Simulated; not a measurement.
Planning a GW calculation on HfS2 (P-3m1).

Symmetry: P-3m1, No. 164, trigonal system. The conventional cell has a = 3.635 Å, b = 3.635 Å, c = 5.850 Å, α = 90.00°, β = 90.00°, γ = 120.00°. Nearest to Hf lie 6 S at 2.55 Å. Nearest to S lie 3 Hf at 2.55 Å. Farther neighbours and most contacts between anions are not listed.

```xyz
3
Lattice="3.6350 0.0000 0.0000 -1.8175 3.1480 0.0000 0.0000 0.0000 5.8500" Properties=species:S:1:pos:R:3 pbc="T T T"
Hf    0.0000    0.0000    0.0000
S     1.8175    1.0493    4.4054
S     0.0000    2.0987    1.4446
```

Geometry: measured lattice cell, ions relaxed with PBE; the structure entry is the Materials Project's. The runs that relaxed it are not among those shown. Spin-orbit coupling is left out unless a run names it.

Runs so far (start PBE, PAW set soft_1 files, 6×6×4 mesh). Times are wall times on 1 × NVIDIA H100 80GB HBM3 (shared by 6 runs) with 3 threads of AMD EPYC 7R13 (Zen 3), shared host, good to a factor of about two.

```tsv
bands summed	cutoff (eV)	gap on the mesh (eV)	time
89	60	1.763	20 s
218	120	1.858	30 s
```

Q: What should the next rung give, with 448 bands and screening to 200 eV, and where is the limit?

The error falls about as one over the bands when the cutoff rises with them. A line through the two highest rungs given predicts 1.891 eV; the run gave 1.913 eV, a miss of 0.022 eV, so the law fails here: the steps don't follow it yet. The two highest rungs put the limit near 1.966 eV, the pair below near 1.923 eV; neither can be trusted until a further rung is run.

Gaps are over the mesh's points; an edge off the mesh would be missed. Limits: not at the basis limit; no spin-orbit coupling; coarse k mesh.

[Paths, hosts, dates, memory and timing lines, banners, echoed tables and standing remarks are left out of the program output.]

[Logs are printed without paths, hosts, clocks, repeated set-up lines and the standing remarks that a program may print on its own settings, such as how far it seeks lower states.]

[Runs of the session that timed out or met a known fault of the program may be left out.]

[Cells called generated may have been cut or substituted from an entry of the Crystallography Open Database or the Materials Project.]

[Hosts, paths, dates, database ids (printed as entryN), source tags and the programs' standing remarks are cut or masked in the printed files.]
